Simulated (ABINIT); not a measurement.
## A GW chain in ABINIT: BN (R3m)

How does a plane-wave GW calculation on BN (R3m) run from the first input to the gap?

Program: ABINIT 10.8.3. Level of theory: LDA and many-body steps on it, plane waves. Results are calculated unless marked as measured.

## (1) Starting point

Symmetry: R3m, No. 160, trigonal system. Conventional cell: a = 2.502 Å, b = 2.502 Å, c = 10.119 Å, α = 90.00°, β = 90.00°, γ = 120.00°. Nearest to B lie 3 N at 1.44 Å. Nearest to N lie 3 B at 1.44 Å. Farther neighbours and most contacts between anions are not listed.

Coordinates:

```cif
data_structure
_symmetry_space_group_name_H-M 'R3m:H'
_symmetry_Int_Tables_number 160
_cell_length_a 2.5022
_cell_length_b 2.5022
_cell_length_c 10.1188
_cell_angle_alpha 90.000
_cell_angle_beta 90.000
_cell_angle_gamma 120.000
_cell_volume 54.87
loop_
_atom_site_label
_atom_site_type_symbol
_atom_site_symmetry_multiplicity
_atom_site_Wyckoff_symbol
_atom_site_fract_x
_atom_site_fract_y
_atom_site_fract_z
_atom_site_occupancy
B1 B 3 a 0.00000 0.00000 0.00033 1
N1 N 3 a 0.66667 0.33333 0.00057 1
```

The cell and positions are those that the Materials Project relaxed with its own functionals (PBE, PBE+U or r2SCAN), kept fixed. This is not the form that BN usually takes at ambient conditions.

## (2) Ground state

This step: ABINIT 10.8.3; DFT, LDA, plane waves, norm-conserving pseudopotentials.

The ground-state density comes first.

run.abi

```
acell 3*1.0 Angstrom
rprim 
  1.251121783212 0.722335498301 3.372934403305
  -1.251121783212 0.722335498301 3.372934403305
  -0.000000000000 -1.444670996678 3.372934403289
ntypat 2
znucl 5 7
natom 2
typat 1 2
xred 
  0.999671200000 0.999671200000 0.999671200000
  0.332761800000 0.332761800000 0.332761800000
pp_dirpath "pseudos"
pseudos "B.upf, N.upf"
ecut 36
ngkpt 10 10 10
nshiftk 1
shiftk 0 0 0
kptopt 1
chksymbreak 0
nband 9
occopt 1
tolvrs 1e-10
nstep 60
prtwf 0
optforces 0
optstress 0
indata_prefix "in"
outdata_prefix "out"
tmpdata_prefix "tmp"
```

The run is started by

```
$ OMP_NUM_THREADS=1 mpirun -n 4 abinit run.abi > log
```

Numbers of over 12 decimals in the logs are rounded to 6 here.

Log:

```text
.Version 10.8.3 of ABINIT. v10.8.2 released Aug 2026.

 Symmetries : space group R3 m (#160); Bravais hR (rhombohedral)
================================================================================
 Values of the parameters that define the memory need of the present run
     intxc =       0    ionmov =       0      iscf =       7    lmnmax =       4
     lnmax =       4     mgfft =      40  mpssoang =       2    mqgrid =    3001
     natom =       2  nloc_mem =       1    nspden =       1   nspinor =       1
    nsppol =       1      nsym =       6    n1xccc =    2501    ntypat =       2
    occopt =       1   xclevel =       1
-    mband =           9        mffmem =           1         mkmem =          29
       mpw =        1291          nfft =       64000          nkpt =         116
================================================================================
  Rough estimation (10% accuracy) of disk space for files :
================================================================================

--------------------------------------------------------------------------------
------------- Echo of variables that govern the present computation ------------
--------------------------------------------------------------------------------
 -outvars: echo values of preprocessed input variables --------
            acell      1.8897261259E+00  1.8897261259E+00  1.8897261259E+00 Bohr

      chksymbreak           0
             ecut      3.60000000E+01 Hartree
-          fftalg         312

              ixc       -1012
              kpt      0.00000000E+00  0.00000000E+00  0.00000000E+00
                       1.00000000E-01  0.00000000E+00  0.00000000E+00
                       2.00000000E-01  0.00000000E+00  0.00000000E+00
                       3.00000000E-01  0.00000000E+00  0.00000000E+00
                       4.00000000E-01  0.00000000E+00  0.00000000E+00
                       5.00000000E-01  0.00000000E+00  0.00000000E+00
                       1.00000000E-01  1.00000000E-01  0.00000000E+00
                       2.00000000E-01  1.00000000E-01  0.00000000E+00
                       3.00000000E-01  1.00000000E-01  0.00000000E+00
   [... 39 further rows ...]
                       3.00000000E-01  3.00000000E-01  1.00000000E-01
                       4.00000000E-01  3.00000000E-01  1.00000000E-01
                       outvar_i_n : Printing only first  50 k-points.
         kptrlatt       10    0    0      0   10    0      0    0   10
          kptrlen      4.72855504E+01
P           mkmem          29
            natom           2
            nband           9
            ngfft          40      40      40
             nkpt         116
            nstep          60
             nsym           6
           ntypat           2
              occ      2.000000  2.000000  2.000000  2.000000  0.000000  0.000000
[...]
optforces           0
        optstress           0
            prtwf           0
            rprim      1.2511217832E+00  7.2233549830E-01  3.3729344033E+00
[...]
spgroup         160

           tolvrs      1.00000000E-10

             xred      9.9967120000E-01  9.9967120000E-01  9.9967120000E-01
[...]
znucl        5.00000    7.00000

================================================================================

 chkinp: Checking input parameters for consistency.

================================================================================
== DATASET  1 ==================================================================
-   mpi_nproc: 4, omp_nthreads: 1 (-1 if OMP is not activated)

--- !DatasetInfo
iteration_state: {dtset: 1, }
dimensions: {natom: 2, nkpt: 116, mband: 9, nsppol: 1, nspinor: 1, nspden: 1, mpw: 1291, }
cutoff_energies: {ecut:  36.0, pawecutdg:  -1.0, }
electrons: {nelect:   8.00000000E+00, charge:   0.00000000E+00, occopt:   1.00000000E+00, tsmear:   1.00000000E-02, }

 Real(R)+Recip(G) space primitive vectors, cartesian coordinates (Bohr,Bohr^-1):
 R(1)=  2.3642775  1.3650163  6.3739223  G(1)=  0.2114811  0.1220987  0.0522964
 R(2)= -2.3642775  1.3650163  6.3739223  G(2)= -0.2114811  0.1220987  0.0522964
 R(3)=  0.0000000 -2.7300325  6.3739223  G(3)=  0.0000000 -0.2441973  0.0522964
 Unit cell volume ucvol=  1.2342249E+02 bohr^3
 Angles (23,13,12)=  3.98719868E+01  3.98719868E+01  3.98719868E+01 degrees

 getcut: wavevector=  0.0000  0.0000  0.0000  ngfft=  40  40  40
         ecut(hartree)=     36.000   => boxcut(ratio)=   2.13691

--- Pseudopotential description ------------------------------------------------
- B Generated using ONCVPSP code by D. R. Hamann
-  5.00000   3.00000  180309                  znucl, zion, pspdat
12 -1012 1 -1 1498                            pspcod,pspxc,lmax,lloc,mmax
     nproj     2     2
  pspatm : epsatm=    3.19369156
         --- l  ekb(1:nproj) -->
[...]
pspatm: atomic psp has been read  and splines computed

- N Generated using ONCVPSP code by D. R. Hamann
-  7.00000   5.00000  180309                  znucl, zion, pspdat
12 -1012 1 -1 1058                            pspcod,pspxc,lmax,lloc,mmax
     nproj     2     2
  pspatm : epsatm=    5.30777321
         --- l  ekb(1:nproj) -->
[...]
1   -4.361519   -1.032581
 pspatm: atomic psp has been read  and splines computed

   6.80117181E+01                                ecore*ucvol(ha*bohr**3)
--------------------------------------------------------------------------------

_setup2: Arith. and geom. avg. npw (full set) are    1273.247    1273.230

================================================================================

--- !BeginCycle
iteration_state: {dtset: 1, }
solver: {iscf: 7, nstep: 60, nline: 4, wfoptalg: 0, }
tolerances: {tolvrs: 1.00E-10, }

     iter   Etot(hartree)      deltaE(h)  residm     vres2
 ETOT  1  -13.332043912914    -1.333E+01 1.323E-01 8.443E+02
 ETOT  2  -13.360047932718    -2.800E-02 3.324E-02 3.500E+02
 ETOT  3  -13.418863400389    -5.882E-02 7.881E-03 2.311E+01
 ETOT  4  -13.420936556191    -2.073E-03 4.502E-03 2.620E-01
 ETOT  5  -13.420942405641    -5.849E-06 1.564E-03 2.212E-03
 ETOT  6  -13.420942471640    -6.600E-08 1.464E-03 6.802E-05
 ETOT  7  -13.420942478147    -6.507E-09 6.984E-04 1.173E-06
 ETOT  8  -13.420942478245    -9.772E-11 6.105E-04 2.918E-08
 ETOT  9  -13.420942478247    -1.602E-12 2.895E-04 1.366E-10
 ETOT 10  -13.420942478247    -2.505E-13 2.296E-04 3.160E-12

 At SCF step   10       vres2   =  3.16E-12 < tolvrs=  1.00E-10 =>converged.

--- !ResultsGS
iteration_state: {dtset: 1, }
comment   : Summary of ground state results
lattice_vectors:
- [  2.3642775,   1.3650163,   6.3739223, ]
- [ -2.3642775,   1.3650163,   6.3739223, ]
- [ -0.0000000,  -2.7300325,   6.3739223, ]
lattice_lengths: [   6.93397,    6.93397,    6.93397, ]
lattice_angles: [ 39.872,  39.872,  39.872, ] # degrees, (23, 13, 12)
lattice_volume:   1.2342249E+02
convergence: {deltae: -2.505E-13, res2:  3.160E-12, residm:  2.296E-04, diffor:  0.000E+00, }
etotal    :  -1.34209425E+01
entropy   :   0.00000000E+00
fermie    :   8.94291685E-02
cartesian_stress_tensor: null
pressure_GPa: null
xred      :
- [  9.9967E-01,   9.9967E-01,   9.9967E-01,  B]
- [  3.3276E-01,   3.3276E-01,   3.3276E-01,  N]
cartesian_forces: null
force_length_stats: {min: null, max: null, mean: null, }

 Integrated electronic density in atomic spheres:
 ------------------------------------------------
 Atom  Sphere_radius  Integrated_density
    1        2.00000          3.50594453
    2        2.00000          5.73893313
================================================================================

 ----iterations are completed or convergence reached----

 Mean square residual over all n,k,spin=   10.701E-07; max=  22.957E-05
 reduced coordinates (array xred) for    2 atoms
       0.999671200000      0.999671200000      0.999671200000
       0.332761800000      0.332761800000      0.332761800000
 rms dE/dt=  0.0000E+00; max dE/dt=  0.0000E+00; dE/dt below (all hartree)
    1       0.000000000000      0.000000000000      0.000000000000
    2       0.000000000000      0.000000000000      0.000000000000

 cartesian coordinates (angstrom) at end:
    1      0.000000    -7.598e-11    10.115476
    2      0.000000    -2.529e-11     3.367151
 length scales=  1.889726125908  1.889726125908  1.889726125908 bohr
              =  1.000000000000  1.000000000000  1.000000000000 angstroms
 prteigrs : about to open file out_EIG
 Fermi (or HOMO) energy (hartree) =   0.08943   Average Vxc (hartree)=  -0.38562
 Eigenvalues (hartree) for nkpt= 116  k points:
 kpt#   1, nband=  9, wtk=  0.00100, kpt=  0.0000  0.0000  0.0000 (reduced coord)
  -0.55710   -0.06641    0.04027    0.04027    0.26749    0.51694    0.51694    0.56392
   0.63331
 prteigrs : prtvol=0 or 1, do not print more k-points.

--- !EnergyTerms
iteration_state     : {dtset: 1, }
comment             : Components of total free energy in Hartree
kinetic             :  9.39425172664211E+00
hartree             :  4.18621883191712E+00
xc                  : -4.30319468798845E+00
Ewald energy        : -9.01038243183215E+00
psp_core            :  5.51048030818196E-01
local_psp           : -1.30702890511548E+01
non_local_psp       : -1.16859489664887E+00
total_energy        : -1.34209424782469E+01
total_energy_eV     : -3.65202449560670E+02
band_energy         : -1.36842532915051E+00

== END DATASET(S) ==============================================================
================================================================================

 -outvars: echo values of variables after computation  --------
           etotal     -1.3420942478E+01
            nband           9
             nkpt         116
          spgroup         160
 [... the other variables as echoed above ...]

 Calculation completed.
```

Elapsed: 31 s, on 4 MPI ranks of Arm Neoverse N1, shared host; peak memory 0.29 GiB; 2.1 min of CPU time.

This step gave:

```
total energy               : -365.2024 eV
gap                        : 4.093 eV
k of the valence top       : -0.3, 0.3, 0
k of the conduction bottom : 0.5, 0.5, 0
least direct gap           : 4.781 eV
```

The gap is indirect, with the least direct gap 0.69 eV higher.

[end of part 1 of 3]

[Paths, hosts, dates, memory and timing lines, banners, echoed tables and standing remarks are left out of the program output.]

[Logs are printed without paths, hosts, clocks, repeated set-up lines and the standing remarks that a program may print on its own settings, such as how far it seeks lower states.]

[Runs of the session that timed out or met a known fault of the program may be left out.]

[Hosts, paths, dates, database ids (printed as entryN), source tags and the programs' standing remarks are cut or masked in the printed files.]

[G0W0 gaps are taken among the corrected bands and points alone; a level outside them can change the order at an edge.]

[Where the unnamed code stands beside ABINIT at settings called matched, ABINIT's density can come from a denser mesh and the files from another edition; pairs whose starting gaps differed by over 0.03 eV were left out, so agreement reads better than it is.]
